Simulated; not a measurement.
# AlRu (Pm-3m): modes against uniaxial strain along [110], part 2 of 2

Wanted: the shifts of the zone-centre modes of AlRu (Pm-3m) with strain.

DFT LDA, scalar-relativistic, plane waves, PAW; PAW set soft_1.

So far, highest optical mode at the zone centre (no LO-TO term) (cm⁻¹): step 5 (modes at rest) 325; step 7 (strain 4 %) 346.

## Step 8: A member of the series: uniaxial strain of -4 % along [110]

The cell takes a uniaxial strain of -4 % along [110]. The strained length and the angles are held, while the rest of the cell and the atoms relax.

Input file input.yaml:

```yaml
crystal:
  lattice:
    - [2.9006317081, -0.0651388802, 0.0]
    - [-0.0651388802, 2.9006317081, 0.0]
    - [0.0, 0.0, 2.9944418616]
  atoms:
    - { symbol: Al, position: [0.0, 0.0, 0.0] }
    - { symbol: Ru, position: [0.5, 0.5, 0.5] }
  conventional_axes: [[1, 1, 0], [-1, 1, 0], [0, 0, 1]]
kpoints:
  mp_grid: { grid: [16, 16, 16] }
hamiltonian:
  xc: lda
  pseudopotentials: { kind: paw, paw: { folder: soft_1 }, xc_functional: pbe }
scf:
  occupations: { method: methfessel_paxton, width: 0.2 }
output:
  forces: true
  stress: true
  eigenvalues: true
relax:
  adjacent_minimum: "off"
  f_tol: 0.001
  max_steps: 60
  cell: { stress_tol: 0.01, fix: [a, angles] }
```

Started as:

```
$ dft run input.yaml --threads 4 --pin off --max-ram 10240MiB --backend cpu --events-out ev --progress --plain --runs-dir out
```

Numbers of over 12 decimals in the logs are rounded to 6 here.

The program printed:

```text
[...]
Crystal: 2 atoms, lattice volume = 25.182 Å³
Basis set: ecut = 420 eV, 479 PW (Γ)
Bands: 14, of which v1, the nominal top of the filled ones, is band 10 counted from 1 (9 counted from 0)
Symmetry: 8 space group operations
[...]
k-points: 657 of 4096
[...]
k-point 656: bands = [... 6 lower, 11.9959, 18.4049, 18.6973, 19.5302, 20.7519, 21.0109, 21.5594, 25.4217]
--- Relaxed structure (3 steps of the walk, 3 accepted, 1 SCFs on fresh bases) ---
[...]
cell:  # Å, volume = 25.3487 Å³
    - [2.902775, -0.067283, 0.0]
    - [-0.067283, 2.902775, 0.0]
    - [0.0, 0.0, 3.009968]
  atoms:
    - { symbol: Al, position: [0, 0, 0] }
    - { symbol: Ru, position: [0.500000, 0.500000, 0.5] }
[key lines of the parts left out:]
SCF converged after 5 iterations
Free energy (F): -6272.455608 eV
Fermi energy:    16.825140 eV
P = ⅓ Tr σ = 4.4241 GPa (44.241 kbar)
```

Wall time 13 s (4 threads of Arm Neoverse V1, shared host); peak memory 0.52 GiB.

The steps of the relaxation:

```csv
step,energy less that of the first step (eV),largest force component (eV/Å),pressure (GPa),volume (Å³)
1,0.0000,0.0000,6.05,25.18
2,-0.0008,0.0000,4.29,25.36
3,-0.0008,0.0000,4.42,25.35
4*,-0.0010,0.0000,4.42,25.35
```

Relaxation steps marked * repeat the geometry before them on a plane-wave basis chosen anew for their cell, so energy and pressure can jump there.

The run keeps the 8 symmetry operations that it works with, so distortions that break them were not tested.

```csv
"conventional cell, symmetrised",before,after,change
a (Å),4.010,4.010,+0.0 %
b (Å),4.194,4.200,+0.1 %
c (Å),2.994,3.010,+0.5 %
volume (Å³/atom),12.59,12.67,+0.7 %
```

The relaxed structure:

```xyz
2
Lattice="2.9028 -0.0673 0.0000 -0.0673 2.9028 0.0000 0.0000 0.0000 3.0100" Properties=species:S:1:pos:R:3 pbc="T T T"
Al    0.0000    0.0000    0.0000
Ru    1.4177    1.4177    1.5050
```

This step gave:

```
pressure        : 4.424 GPa
volume per atom : 12.67 Å³
```

The forces vanish by symmetry.

The cell grew by 0.7 % in volume.

## Step 9: Zone-centre modes of the member: uniaxial strain of -4 % along [110]

The zone-centre modes follow for uniaxial strain of -4 % along [110].

input.yaml, the sections that differ from step 8:

```yaml
crystal:
  lattice:
    - [2.902775396, -0.0672825681, 0.0]
    - [-0.0672825681, 2.902775396, 0.0]
    - [0.0, 0.0, 3.0099681487]
  atoms:
    - { symbol: Al, position: [0.0, 0.0, 0.0] }
    - { symbol: Ru, position: [0.5, 0.5, 0.5] }
output:
  eigenvalues: true
phonons:
  method: dfpt
# kpoints, hamiltonian, scf: as in step 8
# relax: removed
```

The program printed:

```text
[...]
Crystal: 2 atoms, lattice volume = 25.349 Å³
Basis set: ecut = 420 eV, 479 PW (Γ), exchange–correlation on 40×40×48 points (8 copies of the dense FFT grid, shifted against one another)
Bands: 14, of which v1, the nominal top of the filled ones, is band 10 counted from 1 (9 counted from 0)
Symmetry: 8 space group operations
k-points: 1170 of 4096 (irreducible under 4 space group operations)
[...]
k-point 2: bands = [... 6 lower, 13.0287, 16.4790, 16.7468, 17.1792, 21.2840, 24.0537, 24.0635, 27.3232]
  k-point 1169: bands = [... 6 lower, 11.9959, 18.4049, 18.6973, 19.5302, 20.7519, 21.0109, 21.5594, 25.4217]
[...]
ASR residual: 2.471e-5 → 0.000e0 eV/Å²; symmetrization residual: 2.722e-6 eV/Å²
  ASR residual per site (eV/Å²): 1.92e-5 2.47e-5
  Γ frequencies (cm⁻¹): 0.00 0.00 0.00 298.57 343.56 363.58
[...]
[key lines of the parts left out:]
SCF converged after 9 iterations
Free energy (F): -6272.455608 eV
Fermi energy:    16.825140 eV
```

Elapsed: 38 s, on 4 threads; peak memory 1.3 GiB; 2.4 min of CPU time.

This step gave:

* sum-rule residual before enforcement: 2.47e-5 eV/Å²
* highest optical mode at the zone centre (no LO-TO term): 363.6 cm⁻¹
* lowest optical zone-centre mode: 298.6 cm⁻¹

Patterns of degenerate modes are one choice out of their space. The modes at Γ (shares of kinetic energy by element, %):

```
mode  frequency (cm⁻¹)  symmetry  Al %  Ru %
   1               0.0  acoustic    21    79
   2               0.0  acoustic    21    79
   3               0.0  acoustic    21    79
   4             298.6       B2u    79    21
   5             343.6       B1u    79    21
   6             363.6       B3u    79    21
```

The lowest optical mode is real, 299 cm⁻¹, and the highest lies at 363.6 cm⁻¹.

For the highest optical mode at the zone centre (no LO-TO term), step 5 gave 325 cm⁻¹; this run, with strain -4 %, gives 364 cm⁻¹ (+12 %).

## Step 10: The series together

The members are set side by side, also those not shown above.

Stress is positive in compression; energies are extrapolated to zero smearing, and E0 is that at rest; the edges not held and the atoms are relaxed in each cell; all runs use 16×16×16 k points and Methfessel-Paxton smearing of 0.2 eV. State of the crystal along the series:

```csv
strain (%),stress along the axis (GPa),free strain along [-110] (%),free strain along [001] (%),E - E0 (meV/atom)
-4,13.27,0.5559,1.907,21.32
-3,9.848,0.4108,1.381,11.85
-2,6.485,0.2685,0.8913,5.195
-1,3.199,0.1332,0.4295,1.283
0,0.00369,0,0,0
1,-3.088,-0.1267,-0.4033,1.244
2,-6.052,-0.2508,-0.7851,4.893
3,-8.885,-0.3725,-1.143,10.83
4,-11.58,-0.4973,-1.477,18.91
```

Optical modes are counted from below at rest and tracked from member to member by their patterns, and modes that stay within 0.3 cm⁻¹ of each other stand once; labels, where given, are those at rest; the edges not held and the atoms are relaxed in each cell; all runs use 16×16×16 k points and Methfessel-Paxton smearing of 0.2 eV. Optical modes along the series:

| strain (%) | optical mode 1 T1u, moving along [110] (cm⁻¹) | optical mode 2 T1u, moving along [001] (cm⁻¹) | optical mode 3 T1u, moving along [-110] (cm⁻¹) |
| --- | --- | --- | --- |
| -4 | 363.6 | 343.6 | 298.6 |
| -3 | 354.6 | 338.8 | 306 |
| -2 | 345.2 | 334.2 | 312.9 |
| -1 | 335.4 | 329.7 | 319.4 |
| 0 | 325.4 | 325.4 | 325.4 |
| 1 | 314.9 | 321.1 | 330.9 |
| 2 | 304.2 | 317.1 | 336.2 |
| 3 | 293.3 | 313.2 | 341.1 |
| 4 | 282 | 309.6 | 345.7 |

Value and slope at zero strain of a cubic (a lower polynomial where under five rows exist) through the rows within 2 % of rest. Slopes at rest:

| mode | frequency (cm⁻¹) | shift per percent of strain (cm⁻¹) | shift per GPa of compressive stress (cm⁻¹) |
| --- | --- | --- | --- |
| optical mode 1 T1u, moving along [110] | 325.3 | -10.27 | 3.26 |
| optical mode 2 T1u, moving along [001] | 325.3 | -4.29 | 1.36 |
| optical mode 3 T1u, moving along [-110] | 325.3 | 5.78 | -1.84 |

## Step 11: Outcome

| Property | Result |
| --- | --- |
| members | 9 |
| highest optical mode at the zone centre (no LO-TO term), at rest | 325.4 cm⁻¹ |
| Young’s modulus along [110] | 315 GPa |
| optical mode 1 T1u, moving along [110], shift per percent | -10.27 cm⁻¹ |
| optical mode 2 T1u, moving along [001], shift per percent | -4.29 cm⁻¹ |
| optical mode 3 T1u, moving along [-110], shift per percent | 5.78 cm⁻¹ |

The stress changes by 3.15 GPa for each percent, a Young’s modulus of 315 GPa along [110]. For each percent the free edges respond with -0.13 % along [-110] and -0.42 % along [001]. The strain lowers the symmetry: the level at 325.4 cm⁻¹ splits, into 363.6, 343.6 and 298.6 cm⁻¹ at -4 %. The fastest shift in the table of slopes is -10.3 cm⁻¹ for each percent (optical mode 1 T1u, moving along [110]), or 3.3 cm⁻¹ for each GPa of compressive stress. For small strain, the measured shift of a line that Raman or infrared light can see, divided by its slope, estimates the stress, if the state of stress is of this kind. These are harmonic frequencies at zero temperature: anharmonic shifts, linewidths and thermal expansion are left out. With no gap, or one that is small against the smearing, the frequencies hang on the k mesh and the smearing, most of all near Kohn anomalies. The runs are without spin polarisation, although the cell has an odd electron count. The PAW files were made for PBE; the program adapts parts of them to the functional of the run, but their partial waves stay those of PBE, an approximation that was not tested in this session. Only the zone centre was solved, so an instability at another wavevector cannot show here.

[Logs are printed without paths, hosts, clocks, repeated set-up lines and the standing remarks that a program may print on its own settings, such as how far it seeks lower states.]

[Hosts, paths, dates, database ids (printed as entryN), source tags and the programs' standing remarks are cut or masked in the printed files.]
